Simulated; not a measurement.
**Zr2AlN (P6_3/mmc) as a conductor: channels at the Fermi level**

Aim: how many channels does Zr2AlN (P6_3/mmc) offer at the Fermi level along one axis?

Program: an electronic-structure code. Level of theory: plane-wave DFT, r2SCAN, PAW files; ballistic transport by layer matching (Landauer), zero bias. Results are calculated unless marked as measured.

## (1) Set-up

The structure is hexagonal, space group P6_3/mmc (No. 194). The conventional cell has a = 3.262 Å, b = 3.262 Å, c = 14.428 Å, α = 90.00°, β = 90.00°, γ = 120.00°. Nearest to Zr lie 3 N at 2.28 Å. Al has 6 Zr at 2.99 Å nearest. Nearest to N lie 6 Zr at 2.28 Å. Farther neighbours and most contacts between anions are not listed.

## (2) The bulk crystal

A single point of the primitive cell comes first: the pressure and the density of states show where the cell and the Fermi level stand.

Input file input.yaml:

```yaml
crystal:
  lattice:
    - [3.2622418072, 0.0, 0.0]
    - [-1.6311209036, 2.8251842783, 0.0]
    - [0.0, 0.0, 14.42791]
  atoms:
    - { symbol: Zr, position: [0.6666666667, 0.3333333333, 0.589077] }
    - { symbol: Zr, position: [0.3333333333, 0.6666666667, 0.089077] }
    - { symbol: Zr, position: [0.3333333333, 0.6666666667, 0.410923] }
    - { symbol: Zr, position: [0.6666666667, 0.3333333333, 0.910923] }
    - { symbol: Al, position: [0.6666666667, 0.3333333333, 0.25] }
    - { symbol: Al, position: [0.3333333333, 0.6666666667, 0.75] }
    - { symbol: "N", position: [0.0, 0.0, 0.5] }
    - { symbol: "N", position: [0.0, 0.0, 0.0] }
hamiltonian:
  xc: r2scan
scf:
  occupations: { method: fermi_dirac, width: 0.1 }
kpoints:
  mp_grid: { grid: [14, 14, 3] }
output:
  dos: { projected: false, e_range: [-8, 6], de: 0.05 }
  forces: true
  stress: true
```

On the command line:

```console
$ dft run input.yaml --threads 2 --pin off --max-ram 4096MiB --backend cpu --events-out ev --progress --plain --runs-dir out
```

Numbers of over 12 decimals in the logs are rounded to 6 here.

Log:

```text
Engine: dft, aarch64-unknown-linux-gnu
Pseudopotentials: kind: paw
Pseudopotential: Zr, paw, valence charge 12, recommended cutoff 500 eV (meta_gga), Zr.paw
Pseudopotential: Al, paw, valence charge 3, recommended cutoff 500 eV (meta_gga), Al.paw
Pseudopotential: N, paw, valence charge 5, recommended cutoff 500 eV (meta_gga), N.paw
Functional definition: r2SCAN
  parameter k0 = 0.174
  parameter k1 = 0.065
  parameter a1 = 4.9479
  exchange = r2scan_x(k0 = k0, k1 = k1, a1 = a1)
  correlation = r2scan_c
Crystal: 8 atoms, lattice volume = 132.974 Å³
Basis set: ecut = 500 eV, 3347 PW (Γ), exchange–correlation on 96×96×432 points (64 copies of the dense FFT grid, shifted against one another)
Bands: 40, of which v1, the nominal top of the filled ones, is band 32 counted from 1 (31 counted from 0)
Symmetry: 24 space group operations
Space group: P63/mmc (ITA 194), of the structure as read, at distance tolerance 5.1e-5 Å
k-points: 48 of 588
Non-local potential: Zr, projectors of the file, l = 0: 3, l = 1: 2, l = 2: 2, l = 3: 2
Non-local potential: Al, projectors of the file, l = 0: 2, l = 1: 2, l = 2: 1
Non-local potential: N, projectors of the file, l = 0: 2, l = 1: 2, l = 2: 1
PAW form: soft (Blöchl's): semilocal exchange-correlation on the pseudo side does not see the compensation charge
PAW frozen core: Zr, regenerated for the run's functional (the file was generated under x = pbe(κ = 0.804, μ = 0.219515), c = pbe(β = 0.066725))
PAW frozen core: Al, regenerated for the run's functional (the file was generated under x = pbe(κ = 0.804, μ = 0.219515), c = pbe(β = 0.066725))
PAW frozen core: N, regenerated for the run's functional (the file was generated under x = pbe(κ = 0.804, μ = 0.219515), c = pbe(β = 0.066725))
PAW one-centre angular grid: Zr, 590 points (default); XC on 160 Gauss nodes
PAW one-centre angular grid: Al, 302 points (default); XC on 160 Gauss nodes
PAW one-centre angular grid: N, 302 points (default); XC on 160 Gauss nodes
Initial density: superposition of atomic densities (neutral atoms: chi_scale 0, normalization atom), corrected by the library's trained network
Initial wavefunctions: pseudopotential atomic-orbital guess
Functional: x = r2scan, c = r2scan; τ floored in thin density (d = 2e-4 eV/Å³)
SCF iter   1: F=—  HF=-18640.048976 eV  |F-HF|=—  |Δ(HF+E_count)|=         —  Δρ=9.11e-3  dr2=1.68e-1  dr2_τ=2.21e-1  ethr=1.77e-3  ⟨swp⟩=5.8  Hψ=7852  notcnv=0
preconditioner: auto → Kerker (q_TF=auto, 2.415 Å⁻¹)  [metal: Δε(μ)=0.020 eV  Ē_g=7.237 eV  σ=0.100 eV  W_gap=0.05  n_scr=40 (ndim 8)  ℏωp=18.2 eV  f_vac=0.000  D(μ)=2.79/eV (n_scr^D=8)]
SCF iter   2: F=—  HF=-18640.246434 eV  |F-HF|=—  |Δ(HF+E_count)|=   1.97e-1  Δρ=5.46e-3  dr2=6.38e-2  dr2_τ=1.93e-3  ethr=2.62e-4  ⟨swp⟩=2.2  Hψ=3595  notcnv=0
SCF iter   3: F=—  HF=-18640.240925 eV  |F-HF|=—  |Δ(HF+E_count)|=   5.51e-3  Δρ=1.28e-3  dr2=6.10e-3  dr2_τ=2.04e-4  ethr=9.96e-5  ⟨swp⟩=2.3  Hψ=2949  notcnv=0
SCF iter   4: F=—  HF=-18640.240821 eV  |F-HF|=—  |Δ(HF+E_count)|=   1.04e-4  Δρ=1.01e-3  dr2=1.81e-3  dr2_τ=1.38e-4  ethr=9.53e-6  ⟨swp⟩=2.0  Hψ=2662  notcnv=0
SCF iter   5: F=—  HF=-18640.240619 eV  |F-HF|=—  |Δ(HF+E_count)|=   2.03e-4  Δρ=3.23e-4  dr2=2.71e-4  dr2_τ=2.78e-5  ethr=2.83e-6  ⟨swp⟩=2.0  Hψ=2678  notcnv=0
SCF iter   6: F=—  HF=-18640.240583 eV  |F-HF|=—  |Δ(HF+E_count)|=   3.60e-5  Δρ=6.44e-5  dr2=1.34e-5  dr2_τ=9.64e-8  ethr=4.23e-7  ⟨swp⟩=2.0  Hψ=2447  notcnv=0
SCF iter   7: F=—  HF=-18640.240583 eV  |F-HF|=—  |Δ(HF+E_count)|=   4.01e-7  Δρ=1.66e-5  dr2=4.18e-7  dr2_τ=1.57e-8  ethr=2.09e-8  ⟨swp⟩=2.0  Hψ=2799  notcnv=0
SCF iter   8: F=-18640.240583 eV  HF=-18640.240583 eV  |F-HF|=3.38e-9  |Δ(HF+E_count)|=   5.85e-8  Δρ=2.93e-6  dr2=1.56e-8  dr2_τ=6.78e-10  ethr=1.56e-10  ⟨swp⟩=6.8  Hψ=7506  notcnv=0
SCF 1 converged in 8 iterations: F = -18640.240583 eV  dr2 = 1.56e-8
  greatest PAW one-centre occupation: 0.989 electrons in one spin orbital (limit 2), on the Zr atom at site 3 (counted from 0), in its partial waves of l = 1
SCF converged after 8 iterations
Free energy (F): -18640.240583 eV
Harris-Foulkes:  -18640.240583 eV  (|F-HF|=3.38e-9)
Internal energy: -18640.146365 eV  (E = F + TS)
E sigma→0 (E₀):  -18640.193474 eV
Entropy (-TS):   -0.094218 eV (-11.777 meV/atom)
Fermi energy:    12.911164 eV
--- Per-component energies (eV) ---
  E_band       = -419.579751
  E_kinetic    = 1639.902883
  E_local      = -4475.684526  (includes V_loc(G=0)·N_el)
  E_nonlocal   = 422.550311
  E_hartree    = 1688.775072
  E_xc         = -818.133748
  E_vxc        = -1078.642588  (∫ρ·V_xc dr)
  E_paw        = -13085.798601  (= ΣΔE_a)
  E_vpaw       = -366.795979  (= ΣTr[D̂ρ^β])
  E_aug_tail   = 0.000067  (compensation charges beyond the density's cutoff)
  E_vtau       = 61.538629  (kinetic-family band-sum trace: ∫τ·v_τ [+ j·A + Jᵃ·Aᵃ] dr)
  E_ewald      = -4010.919511
  E_core_change = -0.838312  (= ΣΔE_core)
  E_smearing   = -0.094218  (= −TS)
  E_closure    = 0.000000  (closes the sum)
  Σ components = -18640.240583   (vs F -18640.240583, Δ=0.00e0)
--- Forces (eV/Å), atoms counted from 1 ---
  atom   1  Zr     0.00000000    -0.00000000    -0.18434437
  atom   2  Zr    -0.00000000     0.00000000    -0.18434437
  atom   3  Zr     0.00000000     0.00000000     0.18434437
  atom   4  Zr     0.00000000    -0.00000000     0.18434437
  atom   5  Al     0.00000000    -0.00000000     0.00000000
  atom   6  Al     0.00000000     0.00000000     0.00000000
  atom   7  N      0.00000000    -0.00000000     0.00000000
  atom   8  N      0.00000000    -0.00000000     0.00000000
  max |Σ_I F_I| component: 9.25e-17 eV/Å
--- Stress (GPa, compression-positive) ---
       -2.418884       0.000000       0.000000
        0.000000      -2.418884       0.000000
        0.000000       0.000000      -1.929347
  P = ⅓ Tr σ = -2.2557 GPa (-22.557 kbar)
--- Band table (eV; the first three rows and the last of 48) ---
  k-point 0: bands = [... 28 lower, 12.0759, 13.1636, 13.6918, 13.6918, 13.7331, 13.7331, 14.4652, 14.8342, ... 4 higher]
  k-point 1: bands = [... 28 lower, 12.4881, 12.9720, 13.7018, 13.7018, 13.7225, 13.7225, 14.5529, 14.7287, ... 4 higher]
  k-point 2: bands = [... 28 lower, 12.1680, 13.1937, 13.2213, 13.3241, 13.7990, 13.8454, 14.2989, 14.8525, ... 4 higher]
  k-point 47: bands = [... 28 lower, 11.2719, 11.3418, 11.6524, 11.7294, 12.5015, 12.9730, 13.9282, 14.0932, ... 4 higher]
```

It took 18 s on 2 threads of Arm Neoverse V2, shared host; peak memory 0.78 GiB; 36 s of CPU time.

This step gave:

```
free energy             : -18640.2406 eV
energy at zero smearing : -18640.1935 eV
Fermi energy            : 12.91 eV
pressure                : -2.256 GPa
```

The density of states has structure finer than the step of the table below, so its rows give means over 0.5 eV, whole bins alone (the curve runs from -8 to 1.7 eV). Peaks (eV: height): -6.25: 5.62, -5.15: 15.2, -4.80: 18.4, -2.00: 7.63, -1.55: 8.62, -1.25: 9.73, 1.00: 5.65.

Cut short of the highest computed levels, where the bands run out. Table of density of states by energy, zero at the Fermi level; means over each step:

```
energy (eV)  density of states (states/eV a cell)
       -7.5                                 0.966
       -7.0                                  1.15
       -6.5                                  2.68
       -6.0                                  4.53
       -5.5                                  4.96
       -5.0                                  12.3
       -4.5                                  2.81
       -4.0                                  1.59
       -3.5                                 0.756
       -3.0                                 0.355
       -2.5                                  2.37
       -2.0                                  6.59
       -1.5                                  5.81
       -1.0                                  4.84
       -0.5                                  2.75
        0.0                                  2.86
        0.5                                  2.64
        1.0                                  4.41
```

The pressure of -2.3 GPa shows that this functional would shrink the cell, by an amount that the stiffness sets; the lattice is kept as given.

## (3) Current along the normal of (001)

The cell is set up so that its first two vectors span the (001) plane. A perfect crystal passes every channel, so the count of right-moving states at the Fermi level is the result. The mesh across the current, 26×26, is finer than the density's, because channels open and close sharply across the zone. Energies from -0.27 to 0.27 eV in steps of 0.036 eV cover the slope of the Fermi function at 300 K, so the program can form a conductance.

System of this step: Zr2AlN. The structure is hexagonal, space group P6_3/mmc (No. 194). Conventional cell: a = 3.262 Å, b = 3.262 Å, c = 14.428 Å, α = 90.00°, β = 90.00°, γ = 120.00°. Nearest to N lie 6 Zr at 2.28 Å. Zr has 3 N at 2.28 Å nearest. Nearest to Al lie 6 Zr at 2.99 Å. built on the (0 0 1) plane. Farther neighbours and most contacts between anions are not listed.

Input file input.yaml:

```yaml
crystal:
  lattice:
    - [3.2622418072, 0.0, 0.0]
    - [-1.6311209036, 2.8251842783, 0.0]
    - [0.0, 0.0, 14.42791]
  atoms:
    - { symbol: "N", position: [0.0, 0.0, 0.0] }
    - { symbol: Zr, position: [0.6666666667, 0.3333333333, 0.089077] }
    - { symbol: Al, position: [0.3333333333, 0.6666666667, 0.25] }
    - { symbol: Zr, position: [0.6666666667, 0.3333333333, 0.410923] }
    - { symbol: "N", position: [0.0, 0.0, 0.5] }
    - { symbol: Zr, position: [0.3333333333, 0.6666666667, 0.589077] }
    - { symbol: Al, position: [0.6666666667, 0.3333333333, 0.75] }
    - { symbol: Zr, position: [0.3333333333, 0.6666666667, 0.910923] }
hamiltonian:
  xc: r2scan
scf:
  occupations: { method: fermi_dirac, width: 0.1 }
kpoints:
  mp_grid: { grid: [14, 14, 3] }
output:
  transmission:
    leads: [[0, 0]]
    kmesh: [26, 26]
    e_range: [-0.27, 0.27]
    de: 0.036
```

Log:

```text
[...]
Crystal: 8 atoms, lattice volume = 132.974 Å³
Basis set: ecut = 500 eV, 3347 PW (Γ), exchange–correlation on 96×96×432 points (64 copies of the dense FFT grid, shifted against one another)
Bands: 40, of which v1, the nominal top of the filled ones, is band 32 counted from 1 (31 counted from 0)
Symmetry: 24 space group operations
[...]
k-points: 48 of 588
[...]
SCF iter   1: F=—  HF=-18640.048871 eV  |F-HF|=—  |Δ(HF+E_count)|=         —  Δρ=9.12e-3  dr2=1.68e-1  dr2_τ=2.21e-1  ethr=1.77e-3  ⟨swp⟩=5.8  Hψ=8001  notcnv=0
[...]
SCF iter   8: F=-18640.240583 eV  HF=-18640.240583 eV  |F-HF|=3.38e-9  |Δ(HF+E_count)|=   5.63e-8  Δρ=3.00e-6  dr2=1.62e-8  dr2_τ=6.86e-10  ethr=1.56e-10  ⟨swp⟩=5.0  Hψ=5440  notcnv=0
SCF 1 converged in 8 iterations: F = -18640.240583 eV  dr2 = 1.62e-8
[...]
transmission: 154 of 1540 steps passed
transmission: 308 of 1540 steps passed
[...]
transmission: 1540 of 1540 steps passed
SCF converged after 8 iterations
Free energy (F): -18640.240583 eV
[...]
Internal energy: -18640.146365 eV  (E = F + TS)
E sigma→0 (E₀):  -18640.193474 eV
Entropy (-TS):   -0.094218 eV (-11.777 meV/atom)
Fermi energy:    12.911164 eV
[...]
--- Band table (eV; the first three rows and the last of 48) ---
  k-point 0: bands = [... 28 lower, 12.0759, 13.1636, 13.6918, 13.6918, 13.7331, 13.7331, 14.4652, 14.8342, ... 4 higher]
  k-point 1: bands = [... 28 lower, 12.4881, 12.9720, 13.7018, 13.7018, 13.7225, 13.7225, 14.5529, 14.7287, ... 4 higher]
  k-point 2: bands = [... 28 lower, 12.1680, 13.1937, 13.2213, 13.3241, 13.7990, 13.8454, 14.2989, 14.8525, ... 4 higher]
  k-point 47: bands = [... 28 lower, 11.2719, 11.3418, 11.6524, 11.7294, 12.5015, 12.9730, 13.9282, 14.0932, ... 4 higher]
--- Transmission ---
  basis      : 91 plane waves across, 22 finite elements along
  points     : 70, standing for a mesh of 26 x 26
  filling    : by the input's occupations and mesh, since the crystals that have channels conduct as metals do. If one of these is a semiconductor, that mesh has misplaced its level
  energies   : 16 from -0.270000 to 0.270000 eV about the Fermi level, 0.036000 eV apart; the leads are filled to 0.000000 eV, and channels, transmission and decay are at 0.018000 eV
  crystal 0  : Al2Zr4N2, at the sites [0, 0], period 14.4279 Å: whole cells are its period
    offset         : up to 0.0000 Å between an atom of the period and one for which it stands
    filled         : 2.4 meV over the level at which it is neutral
    channels       : 4.985207e-1 a spin
    conductance    : 4.0664e14 S/m² at 300 K; may be off by some 0.0 % by where its bands' edges are placed, 13.0 % from the k-mesh, 0.0 % from the distance to neutral
    slowest decay  : 0.0407 /Å at (0.2308, 0.2308)
```

Wall time 4.4 min (2 threads); peak memory 0.74 GiB.

Numbers from this step:

| Quantity | Value |
| --- | --- |
| cell area | 9.216 Å² |
| ballistic conductance of the lead | 4.07e14 S/m² |
| estimated errors of the lead's conductance | 0, 13, 0 % (band edges, k-mesh, distance from neutral) |
| lead conductance per cell | 0.4837 G₀ |

Per spin. The open channels, zone mean, lead by energy, zero at the Fermi level:

```
energy (eV)  open channels, zone mean, lead
     -0.270                           0.481
     -0.234                           0.481
     -0.198                           0.499
     -0.162                           0.463
     -0.126                           0.454
     -0.090                           0.490
     -0.054                           0.472
     -0.018                           0.481
      0.018                           0.499
      0.054                           0.481
      0.090                           0.472
      0.126                           0.490
      0.162                           0.490
      0.198                           0.472
      0.234                           0.401
      0.270                           0.399
```

Open channels over k1 and k2. At -0.0180 eV from the Fermi level (the log's summary may quote the solved energy on the other side of it).

Values, 12 rows by 16 columns, each cell a mean:
```
0.00 0.00 0.00 0.28 1.30 0.82 0.01 0.00 0.00 0.00 0.00 0.92 1.00 1.00 0.50 0.03
0.09 0.00 0.00 0.00 0.27 0.53 0.11 0.00 0.00 0.00 0.00 0.92 1.00 1.00 1.00 0.76
0.72 0.50 0.11 0.00 0.20 0.98 0.79 0.41 0.14 0.00 0.12 1.15 0.79 1.00 1.00 1.00
0.82 0.90 0.46 0.62 0.93 1.00 1.00 1.00 0.91 0.70 0.60 0.87 1.00 0.69 0.69 0.69
0.00 0.02 0.07 0.50 1.00 1.00 0.66 0.54 0.85 0.91 1.08 0.37 0.05 0.00 0.00 0.00
0.00 0.00 0.00 0.02 0.72 1.00 0.67 1.00 0.97 0.70 1.00 0.83 0.14 0.00 0.00 0.00
0.00 0.00 0.00 0.00 0.07 0.96 0.89 0.54 0.97 0.79 0.57 1.00 0.64 0.00 0.00 0.00
0.15 0.15 0.15 0.20 0.49 0.69 0.95 1.00 0.85 0.67 1.00 1.00 0.99 0.50 0.41 0.25
0.57 1.00 1.00 0.95 1.11 0.88 0.14 0.31 0.77 0.95 1.00 0.93 0.43 0.00 0.65 1.53
0.67 1.00 1.00 1.00 0.88 0.66 0.00 0.00 0.00 0.18 0.73 0.23 0.00 0.00 0.00 0.28
0.06 0.57 1.00 1.00 1.00 0.54 0.00 0.00 0.00 0.00 0.25 0.82 0.26 0.00 0.00 0.00
0.00 0.01 0.33 0.82 0.57 0.54 0.00 0.00 0.00 0.00 0.00 1.21 0.91 0.25 0.00 0.00
```
Columns: k1 (b1) from -0.5 to 0.462; rows upwards: k2 (b2) from -0.5 to 0.462.

K parallel (0, 0); listed up to 1.249 Å⁻¹. Table of Im kz of the slowest decaying states by energy, zero at the Fermi level:

```
energy (eV)  decay 1 (Å⁻¹)  decay 2 (Å⁻¹)  decay 3 (Å⁻¹)  decay 4 (Å⁻¹)
     -0.270          0.697          0.750          0.760           1.22
     -0.234          0.692          0.743          0.755           1.22
     -0.198          0.687          0.735          0.751           1.21
     -0.162          0.682          0.727          0.747           1.21
     -0.126          0.677          0.718          0.743           1.21
     -0.090          0.671          0.709          0.739           1.21
     -0.054          0.666          0.700          0.735           1.20
     -0.018          0.661          0.691          0.731           1.20
      0.018          0.656          0.681          0.727           1.20
      0.054          0.650          0.672          0.722           1.20
      0.090          0.645          0.661          0.718           1.19
      0.126          0.639          0.650          0.714           1.19
      0.162          0.634          0.639          0.710           1.19
      0.198          0.628          0.628          0.705           1.18
      0.234          0.616          0.623          0.701           1.18
      0.270         0.0427          0.603          0.617          0.696
```

The program's largest error estimate for it is 13 %, from the k-mesh.

By hand: G/A = G0 N/A = 7.748×10⁻⁵ S × 0.4837 / 9.216×10⁻²⁰ m² = 0.407×10¹⁵ S/m², with N the thermal mean of the channels per spin.

[end of part 1 of 2]

[Logs are printed without paths, hosts, clocks, repeated set-up lines and the standing remarks that a program may print on its own settings, such as how far it seeks lower states.]

[Hosts, paths, dates, database ids (printed as entryN), source tags and the programs' standing remarks are cut or masked in the printed files.]
